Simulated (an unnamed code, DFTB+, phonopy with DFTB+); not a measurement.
**CsHgF3 (Pm-3m): a ladder of cost for phonons**

Aim: how near do cheap force models come to DFT for the phonons of CsHgF3 (Pm-3m)?

Calculated with the unnamed code; DFT LDA, scalar-relativistic, plane waves, PAW (first level).

## (1) The structure

It takes space group Pm-3m (No. 221, cubic). The conventional cell has a = 4.570 Å, b = 4.570 Å, c = 4.570 Å, α = 90.00°, β = 90.00°, γ = 90.00°. Cs has 12 F at 3.23 Å nearest. Nearest to Hg lie 6 F at 2.29 Å. Nearest to F lie 2 Hg at 2.29 Å and 4 Cs at 3.23 Å. Farther neighbours and most contacts between anions are not listed.

## (2) A probe with smearing

A cheap run with smearing and empty bands tells whether the crystal has a gap, which sets the smearing width and the k meshes later on.

Input file input.yaml:

```yaml
crystal:
  lattice:
    - [4.57, 0.0, 0.0]
    - [0.0, 4.57, 0.0]
    - [0.0, 0.0, 4.57]
  atoms:
    - { symbol: Cs, position: [0.0, 0.0, 0.0] }
    - { symbol: Hg, position: [0.5, 0.5, 0.5] }
    - { symbol: F, position: [0.0, 0.5, 0.5] }
    - { symbol: F, position: [0.5, 0.0, 0.5] }
    - { symbol: F, position: [0.5, 0.5, 0.0] }
kpoints:
  mp_grid: { grid: [4, 4, 4] }
hamiltonian:
  xc: lda
scf:
  occupations: { method: gaussian, width: 0.1 }
output:
  forces: true
  stress: true
  eigenvalues: true
```

The run is started by

```
dft run input.yaml --threads 2 --pin off --max-ram 5120MiB --backend cpu --events-out ev --progress --plain --runs-dir out
```

Numbers of over 12 decimals in the logs are rounded to 6 here.

The log of the run:

```text
Engine: dft, x86_64-unknown-linux-gnu
Pseudopotentials: kind: paw
Pseudopotential: Cs, paw, valence charge 9, recommended cutoff 420 eV (normal), Cs.paw
Pseudopotential: Hg, paw, valence charge 20, recommended cutoff 420 eV (normal), Hg.paw
Pseudopotential: F, paw, valence charge 7, recommended cutoff 420 eV (normal), F.paw
Functional definition: SPW92
  exchange = slater_x
  correlation = pw_c
Crystal: 5 atoms, lattice volume = 95.444 Å³
Basis set: ecut = 420 eV, 1863 PW (Γ)
Bands: 30, of which v1, the nominal top of the filled ones, is band 25 counted from 1 (24 counted from 0)
Symmetry: 48 space group operations
Space group: Pm-3m (ITA 221), of the structure as read, at distance tolerance 4.6e-5 Å
k-points: 10 of 64
Non-local potential: Cs, projectors of the file, l = 0: 3, l = 1: 2, l = 2: 2, l = 3: 2
Non-local potential: Hg, projectors of the file, l = 0: 3, l = 1: 2, l = 2: 2, l = 3: 1
[...]
--- Forces (eV/Å), atoms counted from 1 ---
  atom   1  Cs    -0.00000000     0.00000000     0.00000000
  atom   2  Hg     0.00000000    -0.00000000     0.00000000
  atom   3  F      0.00000000    -0.00000000    -0.00000000
  atom   4  F      0.00000000    -0.00000000    -0.00000000
  atom   5  F      0.00000000    -0.00000000     0.00000000
  max |Σ_I F_I| component: 3.72e-28 eV/Å
--- Stress (GPa, compression-positive) ---
       -3.293500       0.000000       0.000000
        0.000000      -3.293500       0.000000
        0.000000       0.000000      -3.293500
  P = ⅓ Tr σ = -3.2935 GPa (-32.935 kbar)
--- Band table (eV; the first three rows and the last of 10) ---
  k-point 0: bands = [... 21 lower, 2.8751, 3.1535, 3.1535, 3.1535, 5.7520, 11.7226, 11.7226, 12.9251, ... 1 higher]
  k-point 1: bands = [... 21 lower, 2.9011, 3.0172, 3.2338, 3.2338, 6.9524, 11.9898, 12.0824, 13.4167, ... 1 higher]
  k-point 2: bands = [... 21 lower, 2.8352, 3.2666, 3.3970, 3.3970, 8.4177, 11.3878, 12.4867, 13.6807, ... 1 higher]
  k-point 9: bands = [... 21 lower, 3.6114, 3.6114, 5.3099, 5.3099, 10.7046, 11.2005, 11.2005, 11.2005, ... 1 higher]
[key lines of the parts left out:]
SCF converged after 7 iterations
Free energy (F): -21410.170113 eV
Fermi energy:    5.555788 eV
```

The job ended after 1.8 s (2 threads of Intel Xeon Platinum 8488C (Sapphire Rapids), shared host; peak memory 0.39 GiB).

Numbers from this step:

```yaml
pressure: -3.294 GPa
volume_per_atom: 19.09 Å³
gap_on_the_k_mesh: 0.4421 eV
```

A gap of 0.44 eV opens on this mesh, so the crystal is taken as an insulator; the start stands at -3.3 GPa.

## (3) Relaxing the cell and atoms

Harmonic phonons need atoms free of forces, and the cell at zero pressure is wanted, so the reference level first brings cell and atoms to rest.

input.yaml, the sections that differ from step 2:

```yaml
kpoints:
  mp_grid: { grid: [8, 8, 8] }
scf:
  occupations: { method: gaussian, width: 0.02 }
relax:
  adjacent_minimum: "off"
  f_tol: 0.005
  max_steps: 80
  cell: { stress_tol: 0.05 }
# crystal, hamiltonian, output: as in step 2
```

The log of the run:

```text
[...]
Crystal: 5 atoms, lattice volume = 95.444 Å³
Basis set: ecut = 420 eV, 1863 PW (Γ)
Bands: 30, of which v1, the nominal top of the filled ones, is band 25 counted from 1 (24 counted from 0)
Symmetry: 48 space group operations
[...]
k-points: 35 of 512
[...]
SCF iter   1: F=—  HF=-21410.227921 eV  |F-HF|=—  |Δ(HF+E_count)|=         —  Δρ=1.74e-2  dr2=2.14e-1  ethr=1.77e-3  ⟨swp⟩=6.9  Hψ=4572  notcnv=0
[...]
SCF iter   7: F=-21410.170322 eV  HF=-21410.170322 eV  |F-HF|=8.08e-9  |Δ(HF+E_count)|=   3.24e-8  Δρ=5.21e-6  dr2=2.31e-8  ethr=2.00e-10  ⟨swp⟩=8.8  Hψ=4464  notcnv=0
SCF 1 converged in 7 iterations: F = -21410.170322 eV  dr2 = 2.31e-8
[...]
relax step   1: F+E_penalty+E_count = -21410.17032190 eV  Δ(F+E_penalty+E_count) = +0.000e0 eV  max|allowed force component| = 3.389e-28 eV/Å  Δτ_max = 0.0000 Å  P = -3.293 GPa  Ω = 95.444 Å³  (7 SCF iters, dr2 threshold 1.00e-7 eV, accepted)
[...]
relax step   2: F+E_penalty+E_count = -21410.23779078 eV  Δ(F+E_penalty+E_count) = -6.747e-2 eV  max|allowed force component| = 4.260e-30 eV/Å  Δτ_max = 0.0000 Å  P = +0.891 GPa  Ω = 89.732 Å³  energy of the carried Pulay correction = +2.051e-2 eV  (6 SCF iters, dr2 threshold 5.00e-7 eV, accepted)
[...]
relax step   4: F+E_penalty+E_count = -21410.23679346 eV  Δ(F+E_penalty+E_count) = -3.589e-4 eV  max|allowed force component| = 2.396e-29 eV/Å  Δτ_max = 0.0000 Å  P = -0.001 GPa  Ω = 90.798 Å³  energy of the carried Pulay correction = +1.658e-2 eV  (4 SCF iters, dr2 threshold 1.44e-8 eV, accepted)
[...]
relax step   6: F+E_penalty+E_count = -21410.22547587 eV  Δ(F+E_penalty+E_count) = -1.395e-3 eV  max|allowed force component| = 8.099e-30 eV/Å  Δτ_max = 0.0000 Å  P = -0.006 GPa  Ω = 90.487 Å³  energy of the carried Pulay correction = +1.138e-3 eV  (5 SCF iters, dr2 threshold 1.66e-7 eV, accepted)
[...]
relax step   7: F+E_penalty+E_count = -21410.22397676 eV  Δ(F+E_penalty+E_count) = +1.499e-3 eV  max|allowed force component| = 8.388e-30 eV/Å  Δτ_max = 0.0000 Å  P = -0.019 GPa  Ω = 90.487 Å³  stress off target by 1.94e-2 GPa  SCF on the basis re-selected at this cell (its energy is not comparable with the rows above)  (5 SCF iters)
[...]
SCF converged after 5 iterations
Free energy (F): -21410.223977 eV
[...]
Internal energy: -21410.223977 eV  (E = F + TS)
E sigma→0 (E₀):  -21410.223977 eV
Fermi energy:    6.457869 eV
[...]
--- Stress (GPa, compression-positive) ---
       -0.019391      -0.000000       0.000000
        0.000000      -0.019391      -0.000000
        0.000000      -0.000000      -0.019391
  P = ⅓ Tr σ = -0.0194 GPa (-0.194 kbar)
--- Band table (eV; the first three rows and the last of 35) ---
  k-point 0: bands = [... 21 lower, 3.3943, 3.7483, 3.7483, 3.7483, 6.6708, 12.3585, 12.3585, 13.9046, ... 1 higher]
  k-point 1: bands = [... 21 lower, 3.4307, 3.6679, 3.7569, 3.7569, 7.0223, 12.4683, 12.5504, 13.9443, ... 1 higher]
  k-point 2: bands = [... 21 lower, 3.4369, 3.7814, 3.8472, 3.8472, 7.9164, 12.7470, 12.7736, 14.3171, ... 1 higher]
  k-point 34: bands = [... 21 lower, 4.3367, 4.3367, 6.2427, 6.2427, 11.8458, 11.9444, 11.9444, 11.9444, ... 1 higher]
--- Relaxed structure (5 steps of the walk, 5 accepted, 2 SCFs on fresh bases) ---
  F+E_penalty+E_count = -21410.22397676 eV   max|allowed force component| = 8.388e-30 eV/Å   (the final SCF, on the basis selected at the relaxed cell)
  cell:  # Å, volume = 90.4870 Å³
    - [4.489474, 0, 0]
    - [0, 4.489474, 0.0]
    - [0, 0, 4.489474]
  atoms:
    - { symbol: Cs, position: [0, 0, 0] }
    - { symbol: Hg, position: [0.5, 0.5, 0.5] }
    - { symbol: F, position: [0, 0.5, 0.5] }
    - { symbol: F, position: [0.5, 0, 0.5] }
    - { symbol: F, position: [0.5, 0.5, 0] }
```

The job ended after 28 s (2 threads; peak memory 0.47 GiB; 52 s of CPU time).

The steps of the relaxation:

```csv
step,energy less that of the first step (eV),largest force component (eV/Å),pressure (GPa),volume (Å³)
1,0.0000,0.0000,-3.29,95.44
2,-0.0675,0.0000,0.89,89.73
3,-0.0661,0.0000,-0.08,90.89
4,-0.0665,0.0000,0.00,90.80
5*,-0.0538,0.0000,-0.26,90.80
6,-0.0552,0.0000,-0.01,90.49
7*,-0.0537,0.0000,-0.02,90.49
```

Relaxation steps marked * repeat the geometry before them on a plane-wave basis chosen anew for their cell, so energy and pressure can jump there.

The run keeps the 48 symmetry operations that it works with, so distortions that break them were not tested.

```csv
"conventional cell, symmetrised",before,after,change
a (Å),4.570,4.489,-1.8 %
b (Å),4.570,4.489,-1.8 %
c (Å),4.570,4.489,-1.8 %
volume (Å³/atom),19.09,18.10,-5.2 %
```

Worked out from the results:

| Property | Result |
| --- | --- |
| pressure | -0.01939 GPa |
| gap on the k-mesh | 0.4281 eV |
| volume per atom | 18.10 Å³ |

## (4) Tight relaxation

Linear response wants forces and stress near zero, so the relaxation is tightened. Mesh or smearing change with it, which can move the cell a little.

Input file input.yaml:

```yaml
crystal:
  lattice:
    - [4.4894737257, 0.0, 0.0]
    - [0.0, 4.4894737257, 0.0]
    - [0.0, 0.0, 4.4894737257]
  atoms:
    - { symbol: Cs, position: [0.0, 0.0, 0.0] }
    - { symbol: Hg, position: [0.5, 0.5, 0.5] }
    - { symbol: F, position: [0.0, 0.5, 0.5] }
    - { symbol: F, position: [0.5, 0.0, 0.5] }
    - { symbol: F, position: [0.5, 0.5, 0.0] }
kpoints:
  mp_grid: { grid: [8, 8, 8] }
hamiltonian:
  xc: lda
scf:
  occupations: { method: fixed }
output:
  forces: true
  stress: true
  eigenvalues: true
relax:
  adjacent_minimum: "off"
  f_tol: 0.001
  max_steps: 60
  cell: { stress_tol: 0.01 }
```

The log of the run:

```text
[...]
Crystal: 5 atoms, lattice volume = 90.487 Å³
Basis set: ecut = 420 eV, 1791 PW (Γ)
Bands: 30, of which v1, the nominal top of the filled ones, is band 25 counted from 1 (24 counted from 0)
Symmetry: 48 space group operations
[...]
k-points: 35 of 512
[...]
SCF iter   1: F=—  HF=-21410.280572 eV  |F-HF|=—  |Δ(HF+E_count)|=         —  Δρ=1.76e-2  dr2=2.06e-1  ethr=1.77e-3  ⟨swp⟩=4.9  Hψ=3771  notcnv=0  defer=83
[...]
SCF iter   7: F=-21410.223977 eV  HF=-21410.223977 eV  |F-HF|=7.44e-9  |Δ(HF+E_count)|=   4.31e-8  Δρ=5.14e-6  dr2=2.08e-8  ethr=2.00e-10  ⟨swp⟩=9.9  Hψ=5126  notcnv=0
SCF 1 converged in 7 iterations: F = -21410.223977 eV  dr2 = 2.08e-8
[...]
relax step   1: F+E_penalty+E_count = -21410.22397675 eV  Δ(F+E_penalty+E_count) = +0.000e0 eV  max|allowed force component| = 2.351e-29 eV/Å  Δτ_max = 0.0000 Å  P = -0.019 GPa  Ω = 90.487 Å³  (7 SCF iters, dr2 threshold 1.00e-7 eV, accepted)
[...]
relax step   2: F+E_penalty+E_count = -21410.22408345 eV  Δ(F+E_penalty+E_count) = -1.067e-4 eV  max|allowed force component| = 7.678e-29 eV/Å  Δτ_max = 0.0000 Å  P = +0.005 GPa  Ω = 90.459 Å³  energy of the carried Pulay correction = +1.054e-4 eV  (5 SCF iters, dr2 threshold 9.33e-10 eV, accepted)
[...]
relax step   3: F+E_penalty+E_count = -21410.22408345 eV  Δ(F+E_penalty+E_count) = -8.731e-11 eV  max|allowed force component| = 4.376e-29 eV/Å  Δτ_max = 0.0000 Å  P = +0.003 GPa  Ω = 90.459 Å³  stress off target by 2.67e-3 GPa  SCF on the basis re-selected at this cell (its energy is not comparable with the rows above)  (5 SCF iters)
basis re-selected at this cell: Δ(F+E_penalty+E_count) = -8.731e-11 eV, ΔP = -0.002 GPa vs the last step (what re-selecting the basis moved, of the pressure what is left beyond the Pulay correction that the steps carried, after the strain that the cell walked since its last selection, with what the two solves' SCF thresholds leave and, on support functions, any second-order correction that the steps lacked; it is no  [...]
SCF converged after 5 iterations
Free energy (F): -21410.224083 eV
[...]
Internal energy: -21410.224083 eV  (E = F + TS)
E sigma→0 (E₀):  -21410.224083 eV
Fermi energy:    6.248302 eV
[...]
--- Stress (GPa, compression-positive) ---
        0.002674       0.000000       0.000000
        0.000000       0.002674       0.000000
        0.000000       0.000000       0.002674
  P = ⅓ Tr σ = 0.0027 GPa (0.027 kbar)
--- Band table (eV; the first three rows and the last of 35) ---
  k-point 0: bands = [... 21 lower, 3.3975, 3.7519, 3.7519, 3.7519, 6.6763, 12.3623, 12.3623, 13.9105, ... 1 higher]
  k-point 1: bands = [... 21 lower, 3.4339, 3.6716, 3.7605, 3.7605, 7.0279, 12.4722, 12.5543, 13.9502, ... 1 higher]
  k-point 2: bands = [... 21 lower, 3.4401, 3.7861, 3.8509, 3.8509, 7.9222, 12.7510, 12.7783, 14.3226, ... 1 higher]
  k-point 34: bands = [... 21 lower, 4.3411, 4.3411, 6.2483, 6.2483, 11.8527, 11.9488, 11.9488, 11.9488, ... 1 higher]
--- Relaxed structure (2 steps of the walk, 2 accepted, 1 SCFs on fresh bases) ---
[...]
cell:  # Å, volume = 90.4588 Å³
    - [4.489007, 0, 0.0]
    - [0, 4.489007, 0.0]
    - [0.0, 0.0, 4.489007]
  atoms:
    - { symbol: Cs, position: [0, 0, 0] }
    - { symbol: Hg, position: [0.500000, 0.500000, 0.500000] }
    - { symbol: F, position: [0, 0.500000, 0.500000] }
    - { symbol: F, position: [0.500000, 0, 0.500000] }
    - { symbol: F, position: [0.500000, 0.500000, 0] }
```

Wall time 12 s (2 threads); peak memory 0.43 GiB; 21 s of CPU time.

Little changed from the start: no atom moved by 0.005 Å and no cell edge by 0.1 %.

Worked out from the results:

- pressure: 0.002674 GPa
- gap on the k-mesh: 0.4280 eV
- volume per atom: 18.09 Å³

The pressure is down to 0.003 GPa, small enough for phonons.

(Continued in part 2 of 3.)

[Host names and launcher messages were left out of these logs when they were recorded.]

[Logs are printed without paths, hosts, clocks, repeated set-up lines and the standing remarks that a program may print on its own settings, such as how far it seeks lower states.]

[Hosts, paths, dates, database ids (printed as entryN), source tags and the programs' standing remarks are cut or masked in the printed files.]
